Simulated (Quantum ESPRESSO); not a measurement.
# MnSb: two couplings from three orders, and a test

Can a spin model with two couplings foretell the energy of a further order of MnSb?

Calculated with Quantum ESPRESSO 7.5; PBE; plane waves with GBRV 1.5 PBE potentials, no spin-orbit coupling.

The database entry behind the starting cell differs from later determinations by our own check (a about 0.5 % long), so it need not match the best structure at ambient conditions.

### Step 1. Set-up

It takes space group P6_3/mmc (No. 194, hexagonal). Conventional cell: a = 4.150 Å, b = 4.150 Å, c = 5.780 Å, α = 90.00°, β = 90.00°, γ = 120.00°. Mn has 6 Sb at 2.80 Å and 2 Mn at 2.89 Å nearest. Sb has 6 Mn at 2.80 Å nearest. Farther neighbours are not listed.

The cell comes from the Crystallography Open Database.

### Step 2. The parallel order

All energies count from this run.

pw.in

```
&CONTROL
  calculation = 'scf'
  prefix = 'pwscf'
  outdir = './tmp'
  pseudo_dir = './pseudo'
  disk_io = 'nowf'
/
&SYSTEM
  ibrav = 0
  celldm(1) = 8
  nat = 4
  ntyp = 2
  ecutwfc = 40
  ecutrho = 280
  nbnd = 43
  occupations = 'smearing'
  smearing = 'fd'
  degauss = 0.00734986
  nspin = 2
  starting_magnetization(1) = 0.2333
  starting_magnetization(2) = 0
/
&ELECTRONS
  conv_thr = 8d-09
  electron_maxstep = 150
  mixing_beta = 0.3
/
ATOMIC_SPECIES
Mn     54.9380 mn_pbe_v1.5.uspp.F.UPF
Sb    121.7600 sb_pbe_v1.4.uspp.F.UPF
CELL_PARAMETERS alat
   0.9802954271496    0.0000000000000    0.0000000000000
  -0.4901477135748    0.8489607431240    0.0000000000000
   0.0000000000000    0.0000000000000    1.3653271250421
ATOMIC_POSITIONS crystal
Mn      0.0000000000    0.0000000000    0.0000000000
Mn      0.0000000000    0.0000000000    0.5000000000
Sb      0.3333333333    0.6666666667    0.2500000000
Sb      0.6666666667    0.3333333333    0.7500000000
K_POINTS automatic
8 8 8 0 0 0
```

Run with:

```sh
OMP_NUM_THREADS=1 mpirun -n 2 pw.x -nk 2 -in pw.in > pw.out
```

Output:

```text
Program PWSCF v.7.5 starts
     [... lines left out ...]
     number of atoms/cell      =            4
     [... lines left out ...]
     number of electrons       =        60.00
     number of Kohn-Sham states=           43
     kinetic-energy cutoff     =      40.0000  Ry
     charge density cutoff     =     280.0000  Ry
     scf convergence threshold =      8.0E-09
     [... lines left out ...]
     24 Sym. Ops., with inversion, found (12 have fractional translation)
     [... lines left out ...]
     number of k points=    50  Fermi-Dirac smearing, width (Ry)=  0.0073
     [... lines left out ...]
     iteration # 14     ecut=    40.00 Ry     beta= 0.30
     [... lines left out ...]
     Magnetic moment per site  (integrated on atomic sphere of radius R)
     atom   1 (R=0.273)  charge= 13.7154  magn=  3.4570
     atom   2 (R=0.273)  charge= 13.7154  magn=  3.4570
     atom   3 (R=0.273)  charge= 12.4826  magn= -0.1286
     atom   4 (R=0.273)  charge= 12.4826  magn= -0.1286
     [... lines left out ...]
     the Fermi energy is    12.1447 ev
!    total energy              =    -792.32483603 Ry
     estimated scf accuracy    <          3.8E-09 Ry
     smearing contrib. (-TS)   =      -0.00546048 Ry
     [... lines left out ...]
     total magnetization       =     6.74 Bohr mag/cell
     absolute magnetization    =     7.64 Bohr mag/cell
     convergence has been achieved in  14 iterations
   JOB DONE.
```

Elapsed: 2 min, on 2 MPI ranks of Arm Neoverse V1, shared host; peak memory 0.47 GiB; 4.1 min of CPU time.

Spin moment in the atom's sphere by atom:

| atom | spin moment in the atom's sphere (μB) |
| --- | --- |
| Mn1 | 3.46 |
| Mn2 | 3.46 |
| Sb3 | -0.13 |
| Sb4 | -0.13 |

This step gave:

```
smearing term TS       : 0.07429 eV
magnetization          : 6.738 μB
absolute magnetization : 7.641 μB
final state            : ferromagnetic
```

### Step 3. The orders used for the fit

The other orders were run with the same settings, on meshes that hold the same points. Free energies are divided by the number of Mn atoms; q is in fractions of the reciprocal vectors of the first run's cell.

```
              order  atoms   mesh  free energy (eV)   eV per Mn  largest moment (μB)
               F ++      4  8×8×8       -10780.1286  -5390.0643                 3.46
              AF +-      4  8×8×8       -10779.9172  -5389.9586                 3.40
AF q=(0,1/2,0) +--+      8  8×4×8       -21559.8779  -5389.9695                 3.44
```

### Step 4. Counting neighbours

With E = −Σ J e_i·e_j over ordered pairs of unit vectors, turning a neighbour from parallel to opposed costs 2J a Mn atom. So an order lies 2 Σ n J over the parallel one, n being the opposed neighbours in each shell.

| shell | distance (Å) | neighbours | opposed in AF +- | opposed in AF q=(0,1/2,0) +--+ | opposed in AF q=(0,1/2,1/2) +-+- |
| --- | --- | --- | --- | --- | --- |
| J1 | 2.89 | 2 | 2 | 2 | 1 |
| J2 | 4.15 | 6 | 0 | 4 | 4 |
| J3 | 5.06 | 12 | 12 | 4 | 6 |

Only J1 and J2 are kept.

### Step 5. Solving

```
2 × 2 × J1 = +105.7 meV    (AF +-)
2 × 2 × J1 + 2 × 4 × J2 = +94.8 meV    (AF q=(0,1/2,0) +--+)
J1 = +26.42 meV
J2 = -1.36 meV
```

### Step 6. The test

The couplings now give the orders that were left out:

```
2 × 1 × (+26.42) + 2 × 4 × (-1.36) = +42.0 meV    (AF q=(0,1/2,1/2) +-+-)
```

The runs themselves:

| order | atoms | mesh | free energy (eV) | eV per Mn | largest moment (μB) | over the parallel order (meV) | foretold (meV) |
| --- | --- | --- | --- | --- | --- | --- | --- |
| AF q=(0,1/2,1/2) +-+- | 8 | 8×4×8 | -21559.8199 | -5389.9550 | 3.36 | +109.3 | +42.0 |

### Step 7. Outcome

* J1 (Mn–Mn at 2.89 Å): 26.4 meV
* J2 (Mn–Mn at 4.15 Å): -1.36 meV
* largest miss on the orders left out: 67 meV

What this shows: The model misses the order left out by 67 meV, 62 % of the largest energy difference, so it fails: these couplings alone don't describe the crystal. The largest moment changes by 2.7 % between the orders. Shells that were dropped are folded into the couplings or show in the miss. Energies are free energies at an electronic temperature of 1160 K, which lowers moments and differences where the moments are itinerant.

[Logs and program files are shortened in this print: banners, set-up blocks, solver, clock and traceback lines can be left out without a mark of their own.]

[Logs are printed without paths, hosts, clocks, repeated set-up lines and the standing remarks that a program may print on its own settings, such as how far it seeks lower states.]

[Hosts, paths, dates, database ids (printed as entryN), source tags and the programs' standing remarks are cut or masked in the printed files.]

[Where a cell is said to come from a database of computed structures, the database is the Materials Project.]
